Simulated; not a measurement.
## Mg2Si (Fm-3m): the PBE gap against the wavefunction cutoff

Wanted: the cheapest wavefunction cutoff that holds the PBE gap of Mg2Si (Fm-3m).

Main program and level: unnamed code; DFT, PBE, plane waves, PAW; PAW set soft_1.

## Step 1: Starting point

Symmetry: Fm-3m, No. 225, cubic system. Conventional cell: a = 6.350 Å, b = 6.350 Å, c = 6.350 Å, α = 90.00°, β = 90.00°, γ = 90.00°. Nearest to Mg lie 4 Si at 2.75 Å. Si has 8 Mg at 2.75 Å nearest. Farther neighbours are not listed.

The cell and positions come from the Crystallography Open Database and are kept as given unless a step says otherwise.

## Step 2: Wavefunction cutoff: 190 eV

File input.yaml:

```yaml
crystal:
  lattice:
    - [0.0, 3.175, 3.175]
    - [3.175, 0.0, 3.175]
    - [3.175, 3.175, 0.0]
  atoms:
    - { symbol: Mg, position: [0.25, 0.25, 0.25] }
    - { symbol: Mg, position: [0.75, 0.75, 0.75] }
    - { symbol: Si, position: [0.0, 0.0, 0.0] }
kpoints:
  mp_grid: { grid: [6, 6, 6] }
  band_path:
    path:
      - [0.0, 0.0, 0.0]
      - [0.5, 0.0, 0.5]
      - [0.625, 0.25, 0.625]
      - [0.375, 0.375, 0.75]
      - [0.5, 0.5, 0.5]
      - [0.5, 0.25, 0.75]
    npoints: 1
hamiltonian:
  xc: pbe
  pseudopotentials: { kind: paw, paw: { folder: soft_1 } }
scf:
  occupations: { method: fermi_dirac, width: 0.02 }
  n_extra_bands: 5
  max_iter: 80
output:
  eigenvalues: true
basis:
  ecutwfc: 190.0
```

Started as:

```console
> dft run input.yaml --threads 3 --pin off --max-ram 92160MiB --backend cuda --events-out ev --progress --plain --runs-dir out --devices 1 --max-vram 13GiB
```

Numbers of over 12 decimals in the logs are rounded to 6 here.

Log:

```text
Warning: basis.ecutwfc = 190 eV is below the records' recommended 420 eV, and the density's cutoff is lower with it unless basis.ecutrho_ratio is high enough to keep the records' density cutoff: compare with a run at a higher cutoff
scf.n_extra_bands = 5 over 12 filled bands (N_el = 24.0): the run solves 17 bands
GPUs: using 1 of 1 available (devices: 1).
Engine: dft, x86_64-unknown-linux-gnu
Pseudopotentials: kind: paw
Pseudopotential: Mg, paw, valence charge 10, recommended cutoff 420 eV (normal), soft_1/Mg.paw
Pseudopotential: Si, paw, valence charge 4, recommended cutoff 420 eV (normal), soft_1/Si.paw
Functional definition: PBE
  parameter kappa = 0.804
  parameter beta = 0.066725
  exchange = pbe_x(kappa = kappa, mu = beta*pi^2/3)
  correlation = pbe_c(beta = beta)
device memory: the entry about to start is reckoned to put 0.6 GiB on a device that reports 53.6 GiB free (of which the cap on the GPU budget leaves the run 13.0 GiB)
GPU FFT provider: cuFFT
GPU libraries: cuBLAS 13.8.2, cuFFT 12.4.0, cuSOLVER 12.3.4
Crystal: 3 atoms, lattice volume = 64.012 Å³
Basis set: ecut = 190 eV, 339 PW (Γ)
Bands: 17, of which v1, the nominal top of the filled ones, is band 12 counted from 1 (11 counted from 0)
Symmetry: 48 space group operations
Space group: Fm-3m (ITA 225), of the structure as read, at distance tolerance 4.0e-5 Å
k-points: 16 of 216
Non-local potential: Mg, projectors of the file, l = 0: 3, l = 1: 2, l = 2: 1
Non-local potential: Si, projectors of the file, l = 0: 2, l = 1: 2, l = 2: 1
PAW form: soft (Blöchl's): semilocal exchange-correlation on the pseudo side does not see the compensation charge
PAW one-centre angular grid: Mg, 110 points (default); XC on 64 Gauss nodes
PAW one-centre angular grid: Si, 110 points (default); XC on 64 Gauss nodes
Initial density: superposition of atomic densities (chi_scale 0.1, normalization cell, long waves kept (reshape's long-wave potential 0.00 eV rms))
Initial wavefunctions: pseudopotential atomic-orbital guess
GPU buffer pool allocated for 13824 grid points (all kernels)
GPU transforms: local potential and band sums: pruned to the plane-wave sphere, on 24×24×24
Functional: x = pbe(κ = 0.804, μ = 0.219515), c = pbe(β = 0.066725)
SCF iter   1: F=—  HF=-4477.620590 eV  |F-HF|=—  |Δ(HF+E_count)|=         —  Δρ=4.09e-2  dr2=1.26e0  ethr=3.10e-3  ⟨swp⟩=5.4  Hψ=1302  notcnv=0
preconditioner: auto → none  [insulator: Δε(μ)=0.712 eV  Ē_g=7.861 eV  σ=0.020 eV  W_gap=1.00  n_scr=14 (ndim 8)  ℏωp=13.1 eV  f_vac=0.000  D(μ)=0.00/eV (n_scr^D=0)  ε∞_Penn≈3.8]
SCF iter   2: F=—  HF=-4477.172595 eV  |F-HF|=—  |Δ(HF+E_count)|=   4.48e-1  Δρ=1.36e-2  dr2=7.04e-2  ethr=3.10e-3  ⟨swp⟩=2.9  Hψ=668  notcnv=0
SCF iter   3: F=—  HF=-4477.179682 eV  |F-HF|=—  |Δ(HF+E_count)|=   7.09e-3  Δρ=5.23e-3  dr2=1.25e-2  ethr=2.93e-4  ⟨swp⟩=3.0  Hψ=544  notcnv=0
SCF iter   4: F=—  HF=-4477.184950 eV  |F-HF|=—  |Δ(HF+E_count)|=   5.27e-3  Δρ=7.75e-4  dr2=2.49e-4  ethr=5.21e-5  ⟨swp⟩=2.9  Hψ=503  notcnv=0
SCF iter   5: F=—  HF=-4477.185127 eV  |F-HF|=—  |Δ(HF+E_count)|=   1.77e-4  Δρ=6.33e-5  dr2=1.64e-6  ethr=1.04e-6  ⟨swp⟩=2.1  Hψ=343  notcnv=0
SCF iter   6: F=—  HF=-4477.185210 eV  |F-HF|=—  |Δ(HF+E_count)|=   8.29e-5  Δρ=2.82e-6  dr2=3.20e-9  ethr=4.17e-10  ⟨swp⟩=3.6  Hψ=1004  notcnv=0
SCF iter   7: F=-4477.185210 eV  HF=-4477.185210 eV  |F-HF|=7.64e-11  |Δ(HF+E_count)|=   4.49e-9  Δρ=3.07e-7  dr2=5.73e-11  ethr=1.33e-11  ⟨swp⟩=1.0  Hψ=673  notcnv=0
SCF 1 converged in 7 iterations: F = -4477.185210 eV  dr2 = 5.73e-11
[...]
device memory: the entry about to start is reckoned to put 0.7 GiB on a device that reports 54.1 GiB free (of which the cap on the GPU budget leaves the run 13.0 GiB)
NSCF: frozen V_eff on 6 k-points
SCF converged after 7 iterations
Free energy (F): -4477.185210 eV
Harris-Foulkes:  -4477.185210 eV  (|F-HF|=7.64e-11)
Internal energy: -4477.185136 eV  (E = F + TS)
E sigma→0 (E₀):  -4477.185173 eV
Entropy (-TS):   -0.000073 eV (-0.024 meV/atom)
Fermi energy:    5.988314 eV
--- Per-component energies (eV) ---
  E_band       = -724.181279
  E_kinetic    = 200.956918
  E_local      = -3567.827592  (includes V_loc(G=0)·N_el)
  E_nonlocal   = 404.160406
  E_hartree    = 1234.905121
  E_xc         = -111.930737
  E_vxc        = -119.280974  (∫ρ·V_xc dr)
  E_paw        = -1121.988811  (= ΣΔE_a)
  E_vpaw       = -112.002197  (= ΣTr[D̂ρ^β])
  E_aug_tail   = 0.001948  (compensation charges beyond the density's cutoff)
  E_ewald      = -1515.462388
  E_smearing   = -0.000073  (= −TS)
  E_closure    = 0.000000  (closes the sum)
  Σ components = -4477.185210   (vs F -4477.185210, Δ=0.00e0)
--- Band table (eV; the first three rows and the last of 16) ---
  k-point 0: bands = [... 8 lower, -3.2556, 5.9005, 5.9005, 5.9005, 7.7360, 8.4147, 8.4147, 8.4147, ... 1 higher]
  k-point 1: bands = [... 8 lower, -3.0089, 4.1700, 5.6394, 5.6394, 7.7817, 8.8259, 8.8259, 9.6929, ... 1 higher]
  k-point 2: bands = [... 8 lower, -2.3512, 2.1153, 5.3009, 5.3009, 7.3059, 8.6824, 8.6824, 11.0876, ... 1 higher]
  k-point 15: bands = [... 8 lower, -1.2418, 1.8141, 2.8736, 3.3368, 7.6232, 7.9997, 10.9223, 11.0445, ... 1 higher]
```

Elapsed: 7.4 s, on 1 × NVIDIA H100 80GB HBM3 (shared by 6 runs) with 3 threads of AMD EPYC 7R13 (Zen 3), shared host; peak memory 0.85 GiB; 4.1 s of CPU time.

In the SCF lines HF is the Harris–Foulkes energy and dr2 the Hartree energy of the density residual, in eV; the loop may stop once dr2 is under the threshold and the program's other checks hold. Hψ counts applications of the Hamiltonian.

Numbers from this step:

```
gap                  : 0.1756 eV
valence top at       : Γ
conduction bottom at : X
least direct gap     : 1.835 eV
```

The gap is indirect, with the least direct gap 1.66 eV higher.

## Step 3: Wavefunction cutoff: 290 eV

input.yaml: that of step 2 with these lines changed.

```diff
@@ -24,3 +24,3 @@
 scf:
-  occupations: { method: fermi_dirac, width: 0.02 }
+  occupations: { method: fixed }
   n_extra_bands: 5
@@ -30,2 +30,2 @@
 basis:
-  ecutwfc: 190.0
+  ecutwfc: 290.0
```

Log:

```text
[...]
GPUs: using 1 of 1 available (devices: 1).
[...]
GPU FFT provider: cuFFT
GPU libraries: cuBLAS 13.8.2, cuFFT 12.4.0, cuSOLVER 12.3.4
Crystal: 3 atoms, lattice volume = 64.012 Å³
Basis set: ecut = 290 eV, 725 PW (Γ)
Bands: 17, of which v1, the nominal top of the filled ones, is band 12 counted from 1 (11 counted from 0)
Symmetry: 48 space group operations
[...]
k-points: 16 of 216
[...]
--- Band table (eV; the first three rows and the last of 16) ---
  k-point 0: bands = [... 8 lower, -3.2497, 5.8637, 5.8637, 5.8637, 7.7432, 8.4326, 8.4326, 8.4326, ... 1 higher]
  k-point 1: bands = [... 8 lower, -3.0016, 4.1626, 5.6175, 5.6175, 7.7933, 8.8361, 8.8361, 9.6853, ... 1 higher]
  k-point 2: bands = [... 8 lower, -2.3407, 2.1176, 5.2857, 5.2857, 7.3114, 8.6815, 8.6815, 11.0726, ... 1 higher]
  k-point 15: bands = [... 8 lower, -1.2240, 1.8112, 2.8759, 3.3471, 7.6031, 7.9973, 10.9038, 11.0316, ... 1 higher]
[key lines of the parts left out:]
SCF converged after 7 iterations
Free energy (F): -4483.773807 eV
Fermi energy:    5.863728 eV
```

Run time: 6 s. Hardware: 1 × NVIDIA H100 80GB HBM3 (shared by 6 runs) with 3 threads; peak memory 0.85 GiB; 2.6 s of CPU time.

This step gave:

```
gap                  : 0.2040 eV
valence top at       : Γ
conduction bottom at : X
least direct gap     : 1.879 eV
```

The gap is 0.204 eV, +0.028 eV from the run before at this level.

## Step 4: Wavefunction cutoff: 420 eV (the default)

input.yaml, the sections that differ from step 3:

```yaml
kpoints:
  mp_grid: { grid: [6, 6, 6] }
  band_path:
    path:
      - [[0.0, 0.0, 0.0], [0.5, 0.0, 0.5], [0.625, 0.25, 0.625]]
      - [[0.375, 0.375, 0.75], [0.0, 0.0, 0.0], [0.5, 0.5, 0.5], [0.5, 0.25, 0.75], [0.5, 0.0, 0.5]]
    npoints: 10
scf:
  occupations: { method: fermi_dirac, width: 0.02 }
  n_extra_bands: 5
output:
  eigenvalues: true
  write_density: true
  write_potential: true
  elf: true
  volumetric_format: npy
# crystal, hamiltonian: as in step 3
# basis: removed
```

Log:

```text
[...]
GPUs: using 1 of 1 available (devices: 1).
[...]
GPU FFT provider: cuFFT
GPU libraries: cuBLAS 13.8.2, cuFFT 12.4.0, cuSOLVER 12.3.4
Crystal: 3 atoms, lattice volume = 64.012 Å³
Basis set: ecut = 420 eV, 1243 PW (Γ)
Bands: 17, of which v1, the nominal top of the filled ones, is band 12 counted from 1 (11 counted from 0)
Symmetry: 48 space group operations
[...]
k-points: 16 of 216
[...]
--- Band table (eV; the first three rows and the last of 16) ---
  k-point 0: bands = [... 8 lower, -3.2502, 5.8619, 5.8619, 5.8619, 7.7399, 8.4323, 8.4323, 8.4323, ... 1 higher]
  k-point 1: bands = [... 8 lower, -3.0021, 4.1608, 5.6158, 5.6158, 7.7901, 8.8351, 8.8351, 9.6811, ... 1 higher]
  k-point 2: bands = [... 8 lower, -2.3408, 2.1166, 5.2850, 5.2850, 7.3073, 8.6802, 8.6802, 11.0708, ... 1 higher]
  k-point 15: bands = [... 8 lower, -1.2236, 1.8084, 2.8741, 3.3472, 7.6013, 7.9928, 10.9007, 11.0266, ... 1 higher]
[key lines of the parts left out:]
SCF converged after 6 iterations
Free energy (F): -4483.872008 eV
Fermi energy:    5.963953 eV
```

It took 7 s on 1 × NVIDIA H100 80GB HBM3 (shared by 6 runs) with 3 threads; peak memory 0.87 GiB.

Numbers from this step:

```yaml
gap: 0.2040 eV
valence_top_at: Γ
conduction_bottom_at: X
least_direct_gap: 1.878 eV
```

The gap is 0.204 eV, as in the run before at this level.

## Step 5: Wavefunction cutoff: 630 eV

input.yaml, the sections that differ from step 4:

```yaml
kpoints:
  mp_grid: { grid: [6, 6, 6] }
  band_path:
    path:
      - [0.0, 0.0, 0.0]
      - [0.5, 0.0, 0.5]
      - [0.625, 0.25, 0.625]
      - [0.375, 0.375, 0.75]
      - [0.5, 0.5, 0.5]
      - [0.5, 0.25, 0.75]
    npoints: 1
scf:
  occupations: { method: fixed }
  n_extra_bands: 5
  max_iter: 80
output:
  eigenvalues: true
basis:
  ecutwfc: 630.0
# crystal, hamiltonian: as in step 4
```

Log:

```text
[...]
GPUs: using 1 of 1 available (devices: 1).
[...]
GPU FFT provider: cuFFT
GPU libraries: cuBLAS 13.8.2, cuFFT 12.4.0, cuSOLVER 12.3.4
Crystal: 3 atoms, lattice volume = 64.012 Å³
Basis set: ecut = 630 eV, 2277 PW (Γ)
Bands: 17, of which v1, the nominal top of the filled ones, is band 12 counted from 1 (11 counted from 0)
Symmetry: 48 space group operations
[...]
k-points: 16 of 216
[...]
--- Band table (eV; the first three rows and the last of 16) ---
  k-point 0: bands = [... 8 lower, -3.2502, 5.8619, 5.8619, 5.8619, 7.7399, 8.4319, 8.4319, 8.4319, ... 1 higher]
  k-point 1: bands = [... 8 lower, -3.0021, 4.1607, 5.6157, 5.6157, 7.7899, 8.8347, 8.8347, 9.6810, ... 1 higher]
  k-point 2: bands = [... 8 lower, -2.3409, 2.1165, 5.2849, 5.2849, 7.3072, 8.6798, 8.6798, 11.0707, ... 1 higher]
  k-point 15: bands = [... 8 lower, -1.2236, 1.8083, 2.8740, 3.3471, 7.6012, 7.9926, 10.9004, 11.0262, ... 1 higher]
[key lines of the parts left out:]
SCF converged after 6 iterations
Free energy (F): -4483.873153 eV
Fermi energy:    5.861879 eV
```

Run time: 5.9 s. Hardware: 1 × NVIDIA H100 80GB HBM3 (shared by 6 runs) with 3 threads; peak memory 0.88 GiB.

Numbers from this step:

* gap: 0.2040 eV
* valence top at: Γ
* conduction bottom at: X
* least direct gap: 1.878 eV

The gap is 0.204 eV, as in the run before at this level.

## Step 6: The series

Differences are against the last row; a negative gap means that bands overlap, and a run with a band path holds that path's time. Times are wall times on 1 × NVIDIA H100 80GB HBM3 (shared by 6 runs) with 3 threads of AMD EPYC 7R13 (Zen 3), shared host, good to a factor of about two.

| wavefunction cutoff | gap (eV) | direct gap (eV) | gap error (eV) | energy error (meV/atom) | irreducible k | time |
| --- | --- | --- | --- | --- | --- | --- |
| 190 eV | 0.176 | 1.835 | −0.028 | +2229.3 | 16 | 7.4 s |
| 290 eV | 0.204 | 1.879 | +0.000 | +33.1 | 16 | 6 s |
| 420 eV | 0.204 | 1.878 | +0.000 | +0.4 | 16 | 7 s |
| 630 eV | 0.204 | 1.878 | +0.000 | +0.0 | 16 | 5.9 s |

## Step 7: What came out

```
190 eV : 0.176 eV
290 eV : 0.204 eV
420 eV : 0.204 eV
630 eV : 0.204 eV
```

The gap holds to 0.02 eV from 290 eV on. At 190 eV the gap is off by −0.028 eV and the energy by +2229 meV/atom.

[Paths, hosts, dates, memory and timing lines, banners, echoed tables and standing remarks are left out of the program output.]

[Logs are printed without paths, hosts, clocks, repeated set-up lines and the standing remarks that a program may print on its own settings, such as how far it seeks lower states.]

[Runs of the session that timed out or met a known fault of the program may be left out.]

[Cells called generated may have been cut or substituted from an entry of the Crystallography Open Database or the Materials Project.]

[Hosts, paths, dates, database ids (printed as entryN), source tags and the programs' standing remarks are cut or masked in the printed files.]
